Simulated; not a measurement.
**Formation energy and levels of the substitutional impurity Se_F in KPF6 (R-3)**

Wanted: the transition levels of a substitutional impurity in KPF6 (R-3), from a cell of 64 host atoms with 1 F taken out and 1 Se put in.

Calculated with an electronic-structure code; place-levels on PBEsol runs: charge-transition levels and formation energies with image-charge correction and potential alignment at the atomic sites.

## 1. Starting point

The cell holds 64 atoms: 8 K, 8 P, 47 F and 1 Se. Cell: a = 9.665 Å, b = 9.665 Å, c = 9.665 Å, α = 98.2°, β = 98.2°, γ = 98.2°. It derives from KPF6 (space group R-3). Nearest the centre at fractional (0.624, 0.463, 0.613): Se43 at 0.00 Å, P58 at 1.63 Å, F52 at 2.29 Å, F32 at 2.29 Å, F14 at 2.31 Å, F37 at 2.31 Å, K41 at 2.91 Å, K57 at 2.91 Å.

Coordinates:

```xyz
64
Lattice="7.3059 4.2181 4.7174 -7.3059 4.2181 4.7174 0.0000 -8.4361 4.7174" Properties=species:S:1:pos:R:3 pbc="T T T"
K     0.0000    0.0000    3.5380
P     0.0000    0.0000    0.0000
F    -2.4695    1.5192    3.3042
F    -0.0809   -2.8983    3.3042
F    -2.5504   -1.3791    3.7719
F     0.0809    2.8983    3.7719
F     2.4695   -1.5192    3.7719
F     2.5504    1.3791    3.3042
K     0.0000   -4.2181    5.8967
P     0.0000   -4.2181    2.3587
F    -2.4695   -2.6988    5.6629
F    -0.0809   -7.1163    5.6629
F    -2.5504   -5.5971    6.1306
F     0.0809   -1.3198    6.1306
F     2.4695   -5.7373    6.1306
F     2.5504   -2.8390    5.6629
K    -3.6529    2.1090    5.8967
P    -3.6529    2.1090    2.3587
F    -6.1225    3.6283    5.6629
F    -3.7339   -0.7893    5.6629
F    -6.2034    0.7300    6.1306
F    -3.5720    5.0073    6.1306
F    -1.1834    0.5898    6.1306
F    -1.1025    3.4881    5.6629
K    -3.6529   -2.1090    8.2554
P    -3.6529   -2.1090    4.7174
F    -6.1225   -0.5898    8.0216
F    -3.7339   -5.0073    8.0216
F    -6.2034   -3.4881    8.4893
F    -3.5720    0.7893    8.4893
F    -1.1834   -3.6283    8.4893
F    -1.1025   -0.7300    8.0216
K     3.6529    2.1090    5.8967
P     3.6529    2.1090    2.3587
F     1.1834    3.6283    5.6629
F     3.5720   -0.7893    5.6629
F     1.1025    0.7300    6.1306
F     3.7339    5.0073    6.1306
F     6.1225    0.5898    6.1306
F     6.2034    3.4881    5.6629
K     3.6529   -2.1090    8.2554
P     3.6529   -2.1090    4.7174
Se    1.1834   -0.5898    8.0216
F     3.5720   -5.0073    8.0216
F     1.1025   -3.4881    8.4893
F     3.7339    0.7893    8.4893
F     6.1225   -3.6283    8.4893
F     6.2034   -0.7300    8.0216
K     0.0000    4.2181    8.2554
P     0.0000    4.2181    4.7174
F    -2.4695    5.7373    8.0216
F    -0.0809    1.3198    8.0216
F    -2.5504    2.8390    8.4893
F     0.0809    7.1163    8.4893
F     2.4695    2.6988    8.4893
F     2.5504    5.5971    8.0216
K     0.0000    0.0000   10.6141
P     0.0000    0.0000    7.0761
F    -2.4695    1.5192   10.3803
F    -0.0809   -2.8983   10.3803
F    -2.5504   -1.3791   10.8480
F     0.0809    2.8983   10.8480
F     2.4695   -1.5192   10.8480
F     2.5504    1.3791   10.3803
```

Screening for the image-charge correction: ε∞ = (1.88, 1.88, 1.92), ε0 = (7.64, 7.64, 5.17), computed on the host (DFPT, PBEsol).

The cell's shortest repeat is 9.7 Å.

## 2. The runs of each charge state

Levels follow from differences of total energies between charge states, each relaxed by itself.

The atoms start from small random displacements. Forces are taken at the zone centre alone. The cell holds 1 electron more than the neutral one, with a uniform background that keeps it neutral on the whole.

One of the inputs; charge, spin and start change from state to state.

Input file qm1.relax/input.yaml:

```yaml
crystal:
  lattice:
    - [3.65294314, 2.1090277, 2.35869568]
    - [-3.65294314, 2.1090277, 2.35869568]
    - [0.0, -4.21805541, 2.35869568]
  atoms:
    - { symbol: K, position: [0.5, 0.5, 0.5] }
    - { symbol: P, position: [0.0, 0.0, 0.0] }
    - { symbol: F, position: [0.24899457, 0.92503075, 0.22684031] }
    - { symbol: F, position: [0.22684031, 0.24899457, 0.92503075] }
    - { symbol: F, position: [0.07496925, 0.77315969, 0.75100543] }
    - { symbol: F, position: [0.77315969, 0.75100543, 0.07496925] }
    - { symbol: F, position: [0.75100543, 0.07496925, 0.77315969] }
    - { symbol: F, position: [0.92503075, 0.22684031, 0.24899457] }
  supercell: [2, 2, 2]
  defects: [{ substitution: { at: 42, symbol: Se } }]
total_charge: -1
basis:
  ecutwfc: 420
  xc_grid: 2
hamiltonian:
  xc: pbesol
kpoints:
  mp_grid: { grid: [1, 1, 1] }
scf:
  occupations: { method: fixed }
  max_iter: 60
output:
  forces: true
  charged_corrections: { epsilon: [1.88, 1.88, 1.92], static_epsilon: [7.64, 7.64, 5.17] }
relax:
  f_tol: 0.02
  max_steps: 80
  random_displacement: { seed: 9961 }
checkpoint:
  write: "../qm1.relax.run"
  compress: false
  write_wavefunctions: true
  write_every: 100000
```

Launch:

```console
dft run input.yaml --threads 4 --pin off --max-ram 6594MiB --backend cpu --events-out ev --progress --plain --runs-dir out
```

The relaxed structure is kept and the sampling changed to a 2×2×2 shifted mesh.

The run of this state that the levels use, under PBEsol:

Input file qm1.point/input.yaml:

```yaml
crystal:
  checkpoint: "../qm1.relax.run"
  host: checkpoint
total_charge: -1
basis:
  ecutwfc: 420
  xc_grid: 2
hamiltonian:
  xc: pbesol
kpoints:
  mp_grid: { grid: [2, 2, 2], shift: [0.5, 0.5, 0.5] }
scf:
  occupations: { method: fermi_dirac, width: 0.01 }
  max_iter: 60
output:
  forces: true
  eigenvalues: true
  charged_corrections:
    epsilon: [1.88, 1.88, 1.92]
    static_epsilon: [7.64, 7.64, 5.17]
    defect_position: [0.631754, 0.461405, 0.609064]
  eigenstates: { localisation: true }
  populations: true
  band_densities: [{ bands: [v1, v1] }, { bands: [c1, c1] }]
  write_density: true
  write_potential: true
  volumetric_format: npy
  elf: true
checkpoint:
  read: "../qm1.relax.run"
  write: "../qm1.point.run"
  compress: false
  write_wavefunctions: false
  write_every: 100000
```

Relaxations under PBEsol at the zone centre alone; times on 4 threads of Arm Neoverse N1, shared host:

| charge | moment (μB) | occupations | outcome | steps | largest displacement against the far atoms (Å) | time |
| --- | --- | --- | --- | --- | --- | --- |
| −1 | 0 | fixed | converged | 17 | 0.59 | 2.5 min |
| 0 | 1 | fixed | converged | 8 | 0.44 | 2.8 min |

Single points under PBEsol at a 2×2×2 shifted mesh; times on 4 threads of Arm Neoverse N1, shared host:

| charge | moment (μB) | occupations | outcome | time |
| --- | --- | --- | --- | --- |
| −1 | 0 | fermi-dirac | converged | 2.5 min |
| 0 | 1 | fermi-dirac | converged | 4.6 min |

Distances (Å) from Se43 to the nearest atoms after relaxation with PBEsol:

| charge | moment (μB) | 1. | 2. | 3. | 4. | 5. | 6. |
| --- | --- | --- | --- | --- | --- | --- | --- |
| −1 | 0 | P 2.19 | F 2.82 | F 2.85 | F 2.87 | F 2.89 | F 2.93 |
| 0 | 1 | P 2.26 | F 2.80 | F 2.80 | F 2.84 | F 2.84 | F 2.86 |

## 3. Placing the levels, PBEsol

A charged cell interacts with its images and the background, and its potential has another zero than the host's. place-levels removes the first by a point-charge model, screened by the static dielectric constant since the ions have relaxed around the charge, and the second by comparing potentials at atoms far from the defect.

The host is a run of the defect-free crystal in the same cutoffs, grids and k-points, so that basis and sampling errors cancel in part in the differences. The host is run in a cell of 8 atoms on a matching mesh. Its band edges are searched through the zone by a band path, so the gap is smaller than, or equal to, that on the mesh. Chemical potentials are energies per atom of F (F2 molecule) and Se (trigonal (grey) selenium), run with the same functional and cutoff.

Input file levels.point.yaml:

```yaml
host:
  run: host.point.run
states: [qm1.point.run, q0_M1.point.run]
geometry_from:
  qm1.point.run: qm1.relax.run
  q0_M1.point.run: q0_M1.relax.run
  host.point.run: host.relax.run
chemical_potentials:
  F:
    energy: -797.642924
    dataset: <sha256 of the dataset>
  Se:
    energy: -5424.207155
    dataset: <sha256 of the dataset>
```

Launch:

```console
dft place-levels levels.point.yaml -- --threads 4 --pin off --max-ram 6594MiB
```

Numbers of over 12 decimals in the logs are rounded to 6 here.

What it wrote:

```text
(0/-1) 4.380 eV above the valence edge, 2.872 eV under the conduction edge
formation energy of charge 0: +5.778 eV with the Fermi level at the valence edge
formation energy of charge -1: +10.159 eV with the Fermi level at the valence edge
  edges by pbesol, gap 7.253 eV; the host is sampled to repeats of 25.31 Å
  the defect's cells are sampled to repeats of 25.31 Å, like sampling
  charge 0: +0.000 eV for its dipole among its images, +0.035 omitted
  charge -1: -61133.4935 eV with its correction of +0.120 eV, at epsilon [7.64, 7.64, 5.17], aligned at sites: +0.1992 eV, mean over 34 atomic sites at or beyond 4.83 Å from the host's site at [0.6245, 0.4625, 0.6134] by the defect at [0.6318, 0.4614, [...]
  of states[1] (q0_M1.point.run): its alignment with the host at atomic sites is doubtful: the mean over the far sites moves by +0.0916 eV from their farther parts to their nearer, more than 0.05 eV. [...]
  of states[0] (qm1.point.run): how wide its charge is, is not read beside other atoms or cores, and a band state would take no correction. [...]
```

Elapsed: 0.23 s, on 4 threads of Arm Neoverse N1, shared host.

Under PBEsol the gap is 7.25 eV, (0/−1) 4.38 eV.

Levels between the charges placed, in eV above the valence top:

|  | gap (eV) | (0/−1) |
| --- | --- | --- |
| PBEsol | 7.25 | 4.38 |

Corrections by state:

| charge | moment (μB) | image terms and alignment (eV) | band filling (eV) | ε used | over the lowest of its charge, as the program ranks them, band filling apart (eV) |
| --- | --- | --- | --- | --- | --- |
| 0 | 1.0 | 0.000 | - | - | 0.000 |
| −1 | 0.0 | 0.120 | - | principal values (5.17, 7.64, 7.64) | 0.000 |

From the program's caveats on the states, each cut to its opening words:

- charge 0 (1 μB): its alignment with the host at atomic sites is doubtful: the mean over the far sites moves by +0.0916 eV from their farther parts to their nearer, more than [...]
- charge 0 (1 μB): its displacements don't fall off away from the defect: farther atoms stand 0.077 Å off the host's places
- charge 0 (1 μB): flagged: stability check not made
- charge −1: how wide its charge is, is not read beside other atoms or cores, and a band state would take no correction

Chemical potentials of the elements' reference phases, run alike. Formation energies (elemental references), with the Fermi level at the valence top and at the conduction bottom (gap 7.25 eV):

| charge | at valence top (eV) | at conduction bottom (eV) | correction included (eV) |
| --- | --- | --- | --- |
| 0 | 5.78 | 5.78 | 0.00 |
| −1 | 10.16 | 2.91 | 0.12 |

| Fermi level (eV) | lowest formation energy (eV) |
| --- | --- |
| 0.00 | 5.78 |
| 0.66 | 5.78 |
| 1.32 | 5.78 |
| 1.98 | 5.78 |
| 2.64 | 5.78 |
| 3.29 | 5.78 |
| 3.96 | 5.78 |
| 4.62 | 5.54 |
| 5.28 | 4.88 |
| 5.94 | 4.22 |
| 6.59 | 3.56 |
| 7.25 | 2.91 |

## 4. The same at the relaxations' own k-points

The relaxations' own energies give the levels at their sampling, for comparison.

levels.relax_mesh.yaml is levels.point.yaml with these lines changed:

```diff
-  run: host.point.run
-states: [qm1.point.run, q0_M1.point.run]
-geometry_from:
-  qm1.point.run: qm1.relax.run
-  q0_M1.point.run: q0_M1.relax.run
-  host.point.run: host.relax.run
+  run: host.relax.run
+states: [qm1.relax.run, q0_M1.relax.run]
```

Launch:

```console
dft place-levels levels.relax_mesh.yaml -- --threads 4 --pin off --max-ram 6594MiB
```

What it wrote:

```text
(0/-1) 4.397 eV above the valence edge, 2.855 eV under the conduction edge
formation energy of charge 0: +5.785 eV with the Fermi level at the valence edge
formation energy of charge -1: +10.183 eV with the Fermi level at the valence edge
  edges by pbesol, gap 7.252 eV; the host is sampled to repeats of 9.67 Å
[... the lines on each state left out ...]
```

Run time: 0.13 s. Hardware: 4 threads of Arm Neoverse N1, shared host.

Levels between neighbouring charges, in eV above the valence top:

|  | gap (eV) | (0/−1) |
| --- | --- | --- |
| the zone centre alone | 7.25 | 4.40 |
| a 2×2×2 shifted mesh | 7.25 | 4.38 |

Going from the zone centre alone to a 2×2×2 shifted mesh moves the levels that carry no band-filling term by up to 0.02 eV and formation energies against the elements by up to 0.02 eV.

## 5. Levels against the band edges, LDA

LDA on the same structure is run to see how far the result rests on the functional, though not on the errors that semilocal functionals share; the sampling changes too, to the zone centre alone, so differences hold both changes.

Input file qm1.lda/input.yaml:

```yaml
crystal:
  checkpoint: "../qm1.relax.run"
  host: checkpoint
total_charge: -1
basis:
  ecutwfc: 420
  xc_grid: 2
hamiltonian:
  xc: lda
kpoints:
  mp_grid: { grid: [1, 1, 1] }
scf:
  occupations: { method: fermi_dirac, width: 0.01 }
  max_iter: 60
output:
  forces: true
  eigenvalues: true
  charged_corrections:
    epsilon: [1.88, 1.88, 1.92]
    static_epsilon: [7.64, 7.64, 5.17]
    defect_position: [0.631754, 0.461405, 0.609064]
checkpoint:
  write: "../qm1.lda.run"
  compress: false
  write_wavefunctions: false
  write_every: 100000
```

The job ended after 15 s (4 threads; peak memory 1 GiB).

Input file levels.lda.yaml:

```yaml
host:
  run: host.lda.run
states: [qm1.lda.run, q0_M1.lda.run]
geometry_from:
  qm1.lda.run: qm1.relax.run
  q0_M1.lda.run: q0_M1.relax.run
  host.lda.run: host.relax.run
chemical_potentials:
  F:
    energy: -790.693682
    dataset: <sha256 of the dataset>
  Se:
    energy: -5383.259078
    dataset: <sha256 of the dataset>
```

Launch:

```console
dft place-levels levels.lda.yaml -- --threads 4 --pin off --max-ram 6594MiB
```

What it wrote:

```text
(0/-1) 4.307 eV above the valence edge, 2.709 eV under the conduction edge
formation energy of charge 0: +5.777 eV with the Fermi level at the valence edge
formation energy of charge -1: +10.083 eV with the Fermi level at the valence edge
  edges by lda, gap 7.015 eV; the host is sampled to repeats of 9.67 Å
[... the lines on each state left out ...]
```

Wall time 0.21 s (4 threads).

Under LDA the gap is 7.02 eV, (0/−1) 4.31 eV.

## 6. Cost and result

Levels between neighbouring charges, in eV above each run's own valence top:

|  | gap (eV) | (0/−1) | CPU time a state at this stage (restarts are quicker than cold starts) |
| --- | --- | --- | --- |
| PBEsol, 2×2×2 shifted mesh | 7.25 | 4.38 | 14 min |
| LDA on PBEsol structures, zone centre alone | 7.02 | 4.31 | 1.8 min |

## 7. Outcome

```json
{
 "gap of the host": "7.25 eV (PBEsol)",
 "level (0/minus 1)": "4.38 eV above the valence top",
 "lowest of the charges placed, just above the valence top (0.02 eV)": "0",
 "lowest of the charges placed, just below the conduction bottom (0.02 eV)": "−1",
 "lowest formation energy at mid-gap of the charges run, elemental references": "5.78 eV"
}
```

**Reading.** Of the charges placed (−1 and 0), the lowest changes at 4.38 eV (0/−1) above the valence top, in a gap of 7.25 eV. Charges above 0 and below −1 were not placed, so these runs say nothing of levels that involve them. States placed: 0 at 1 μB; −1 at 0 μB. Other spin states or structures, where not listed, weren't placed. Se is taken at its element; compounds, which aren't counted here, bound the chemical potentials and would shift these formation energies. Going from the zone centre alone to a 2×2×2 shifted mesh moves the levels that carry no band-filling term by up to 0.02 eV and formation energies against the elements by up to 0.02 eV. The program doubts the alignment of potentials for at least one state, a sign that the cell is small. Limits: PBEsol makes the gap too small and tends to spread out bound carriers; where a gas molecule sets a chemical potential or the host's formation energy, its binding is uncorrected.

[Logs are printed without paths, hosts, clocks, repeated set-up lines and the standing remarks that a program may print on its own settings, such as how far it seeks lower states.]

[Hosts, paths, dates, database ids (printed as entryN), source tags and the programs' standing remarks are cut or masked in the printed files.]

[Where a table of states has a column of steps, it counts the stored structures, which are thinned; the runs took as many ionic steps or more.]

[A defect's name tells the site on which it was built; relaxed atoms can leave that site.]

[For some hosts the program warned that the k-mesh of the response run may be too coarse for force constants and the static dielectric constant; such warnings are not shown here.]
